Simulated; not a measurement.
# Charge state −3 of Mg_V in LiMgVO4 (Cmcm), part 2 of 2

How does the lattice of LiMgVO4 (Cmcm) respond to Mg_V at charge −3, and which states lie at the filling edge? The model is a cell of 56 host atoms with 1 V taken out and 1 Mg put in.

Plane-wave PAW DFT, PBEsol; relaxation and single points of a defect supercell at fixed charge in a uniform background.

So far: The starting structure; Geometry, PBEsol.

## 3. Levels and charges at this geometry

Level of this step: plane-wave PAW DFT, PBEsol; single point of a charged defect supercell on the structure relaxed with PBEsol.

Defect states can disperse in a cell of this size, so the energy is taken again at a 2×2×2 shifted mesh, on the relaxed structure. This run also reports how far each state near the gap is spread.

The sampling is now a 2×2×2 shifted mesh.

File qm3.point/input.yaml:

```yaml
crystal:
  checkpoint: "../qm3.relax.run"
  host: checkpoint
total_charge: -3
basis:
  ecutwfc: 420
  xc_grid: 2
hamiltonian:
  xc: pbesol
kpoints:
  mp_grid: { grid: [2, 2, 2], shift: [0.5, 0.5, 0.5] }
scf:
  occupations: { method: fermi_dirac, width: 0.01 }
  max_iter: 60
output:
  forces: true
  eigenvalues: true
  charged_corrections:
    epsilon: [3.63, 3.69, 3.6]
    static_epsilon: [12.15, 8.58, 7.38]
    defect_position: [0.697656, 0.552344, 0.447656]
  eigenstates: { localisation: true }
  populations: true
checkpoint:
  read: "../qm3.relax.run"
  write: "../qm3.point.run"
  compress: false
  write_wavefunctions: false
  write_every: 100000
```

Started as:

```sh
dft run input.yaml --threads 4 --pin off --max-ram 7536MiB --backend cpu --events-out ev --progress --plain --runs-dir out
```

Numbers of over 12 decimals in the logs are rounded to 6 here.

The program printed:

```text
[...]
crystal.checkpoint: the structure is that of <dir>, a `relax` run, at its step 12: its result, under pbesol at a charge of -3 e; 56 atoms read, 0 with a starting moment; crystal.structure_sha256 for this input is
[...]
Crystal: 56 atoms, lattice volume = 599.453 Å³
Basis set: ecut = 420 eV, 11639 PW (Γ), exchange–correlation on 144×120×144 points (8 copies of the dense FFT grid, shifted against one another)
Bands: 256, of which v1, the nominal top of the filled ones, is band 200 counted from 1 (199 counted from 0)
Symmetry: 1 space group operations
[...]
k-points: 4 of 8 (time reversal used)
[...]
Stability of the state it starts from, as read at its close in the unpolarized treatment: not read negative (Ritz values of 1 − χ₀K, real part plus size of imaginary part, from 1.1 to 1.2, by its mixing steps under no symmetry)
[...]
iter 1 solved again at ethr=1.67e-7 eV; its pass at ethr=3.10e-3 eV (dr2=6.68e-4 eV) is discarded
[...]
SCF iter   8: F=-57011.696210 eV  HF=-57011.696210 eV  |F-HF|=6.39e-9  |Δ(HF+E_count)|=   1.20e-8  Δρ=2.20e-6  dr2=2.66e-8  ethr=2.50e-11  ⟨swp⟩=4.5  Hψ=2780  notcnv=0
SCF 1 converged in 8 iterations: F = -57011.696210 eV  dr2 = 2.66e-8
[...]
SCF converged after 8 iterations
Free energy (F): -57011.696210 eV
[...]
Internal energy: -57011.696210 eV  (E = F + TS)
E sigma→0 (E₀):  -57011.696210 eV
Fermi energy:    7.504369 eV
[...]
--- Forces (eV/Å), atoms counted from 1 ---
  atom   1  Li    -0.00068931     0.00342367    -0.00349505
  atom   2  Li    -0.00023546    -0.00377508     0.00054956
  atom   3  Li     0.00268631    -0.00470436    -0.00756986
  [... 1 atom left out ...]
  atom   5  Li    -0.00727444     0.01063256    -0.00382669
  [... 1 atom left out ...]
  atom   7  Li     0.00103715     0.00205436     0.00335867
  atom   8  Li     0.00533259     0.01220678     0.00192426
  [... 14 atoms left out ...]
  atom  23  Mg    -0.00181984     0.00266595    -0.00018239
  [... 7 atoms left out ...]
  atom  31  O     -0.00091857    -0.00833005    -0.00411657
  [... 7 atoms left out ...]
  atom  39  O     -0.00517456     0.00835312    -0.00394200
  [... 4 atoms left out ...]
  atom  44  O      0.00505233     0.00381210     0.00598089
  [... 7 atoms left out ...]
  atom  52  O     -0.00044581    -0.01422023    -0.00105915
  [... 4 atoms left out ...]
  max |Σ_I F_I| component: 1.33e-5 eV/Å
[...]
F Makov-Payne    = n/a  (the rows are of the electrons' constant alone; dft place-levels tells what screens the charge)
[...]
--- Band table (eV) ---
[...]
[... further k-points left out ...]
--- Löwdin populations: 56 sites ---
  site symbol       q [e]
     0     Li      2.3010
     1     Li      2.3082
     2     Li      2.3083
  [... 1 atom left out ...]
     4     Li      2.3176
  [... 1 atom left out ...]
     6     Li      2.3147
     7     Li      2.3177
  [... 14 atoms left out ...]
    22     Mg      8.4489
  [... 7 atoms left out ...]
    30      O      7.3792
  [... 7 atoms left out ...]
    38      O      7.3611
  [... 4 atoms left out ...]
    43      O      7.3617
  [... 7 atoms left out ...]
    51      O      7.3793
  [... 4 atoms left out ...]
  spilling = 0.006348 (of n_electrons = 400.000000)
```

The job ended after 44 s (4 threads of Arm Neoverse V1, shared host; peak memory 3 GiB).

The column dr2 measures how far the density is from self-consistency, as an energy; F and HF (Harris–Foulkes) agree once it is small.

Under PBEsol at a 2×2×2 shifted mesh the largest force component on this structure is 0.03 eV/Å.

States next to the filling edge at the first k-point, on the run's own zero (eigenstates.tsv). The participation number counts the atoms that a state is spread over, of 56; bands count from 0.

| spin | band | energy (eV) | occupation | participation | largest share on | share |
| --- | --- | --- | --- | --- | --- | --- |
| both | 194 | 5.413 | 2.00 | 6.5 | O31 | 0.28 |
| both | 195 | 5.710 | 2.00 | 4.6 | O39 | 0.33 |
| both | 196 | 5.802 | 2.00 | 6.2 | O52 | 0.21 |
| both | 197 | 6.347 | 2.00 | 4.1 | O44 | 0.40 |
| both | 198 | 6.414 | 2.00 | 3.1 | O44 | 0.40 |
| both | 199 | 6.513 | 2.00 | 3.3 | O39 | 0.45 |
| both | 200 | 8.430 | 0.00 | 10.4 | V18 | 0.18 |
| both | 201 | 8.558 | 0.00 | 10.8 | V22 | 0.17 |
| both | 202 | 8.577 | 0.00 | 11.5 | V19 | 0.19 |
| both | 203 | 8.603 | 0.00 | 11.5 | V18 | 0.17 |
| both | 204 | 8.617 | 0.00 | 6.1 | V19 | 0.28 |

Under PBEsol at the first k-point of a 2×2×2 shifted mesh, the highest filled state is spread over 3 of 56 atoms, and the lowest empty one, 1.92 eV above it, is spread over 10 of 56 atoms.

Löwdin populations of the atoms near the centre, and their excess over far atoms of the same element, which can also hold differences between inequivalent host sites (the log counts sites from 0):

| atom | distance from the centre (Å) | electrons | excess |
| --- | --- | --- | --- |
| Mg23 | 0.14 | 8.449 | 0.034 |
| O44 | 1.80 | 7.362 | 0.510 |
| O39 | 1.80 | 7.361 | 0.509 |
| O52 | 1.97 | 7.379 | 0.527 |
| O31 | 1.98 | 7.379 | 0.527 |
| Li8 | 2.28 | 2.318 | 0.018 |
| Li5 | 2.29 | 2.318 | 0.018 |
| Li7 | 2.59 | 2.315 | 0.015 |

From the caveats of place-levels on the PBEsol run of this state at a 2×2×2 shifted mesh, each cut to its opening words:

- charge −3: it parts from the run at its places by a charge that spreads by about 1.7 Å along one vector (1.3 Å or more is wide), by its potential at epsilon [3.63, 3.69, [...]
- charge −3: its alignment with the host at atomic sites is doubtful: the mean over the far sites moves by -0.0607 eV from their farther parts to their nearer, more than [...]
- charge −3: its displacements don't fall off away from the defect: farther atoms stand 0.061 Å off the host's places

## 4. What came out

```yaml
charge: −3
total_moment: none, the run has no spin polarisation
energy_gained_in_the_first_finished_relaxation_of_this_state_as_set_up: 5.31 eV, from the randomly displaced start
largest_displacement_from_the_ideal_sites: 1.01 Å
neighbours_of_mg23: O 1.89, O 1.89, O 1.89, O 1.89, Li 2.38, Li 2.38 Å
move_of_mg23_off_its_site: 0.14 Å
highest_filled_state_at_the_first_k_point: spread over 3 of 56 atoms
lowest_empty_state_at_the_first_k_point: 1.92 eV above it, spread over 10 of 56 atoms
```

At charge −3 the cell relaxes by 5.31 eV from its start (a figure that depends in part on that start) in its first finished relaxation; after the last one (PBEsol) atoms stand up to 1.01 Å from the ideal sites; at the first k-point the highest filled state is spread over 3 of 56 atoms and the lowest empty one lies 1.92 eV above it. place-levels (PBEsol) holds charge −3 at 0 μB, and puts (−2/−3) at 2.34 eV above the valence top, with a gap of 3.41 eV. The energy fell by 5.306 eV from the randomly displaced start; against the sites as typed, Li5 ends farthest off, by 1.01 Å, once the mean shift is taken out. Against a neutral run at the same places, place-levels reads the difference in charge as wide (1.70 Å where it is widest against the cell, wide from 1.30 Å); the carrier so read can be that of either run. Limits: the images are only 8.4 Å apart; PBEsol makes the gap too small and tends to spread out bound carriers.

[Logs are printed without paths, hosts, clocks, repeated set-up lines and the standing remarks that a program may print on its own settings, such as how far it seeks lower states.]

[Hosts, paths, dates, database ids (printed as entryN), source tags and the programs' standing remarks are cut or masked in the printed files.]

[A defect's name tells the site on which it was built; relaxed atoms can leave that site.]

[For some hosts the program warned that the k-mesh of the response run may be too coarse for force constants and the static dielectric constant; such warnings are not shown here.]
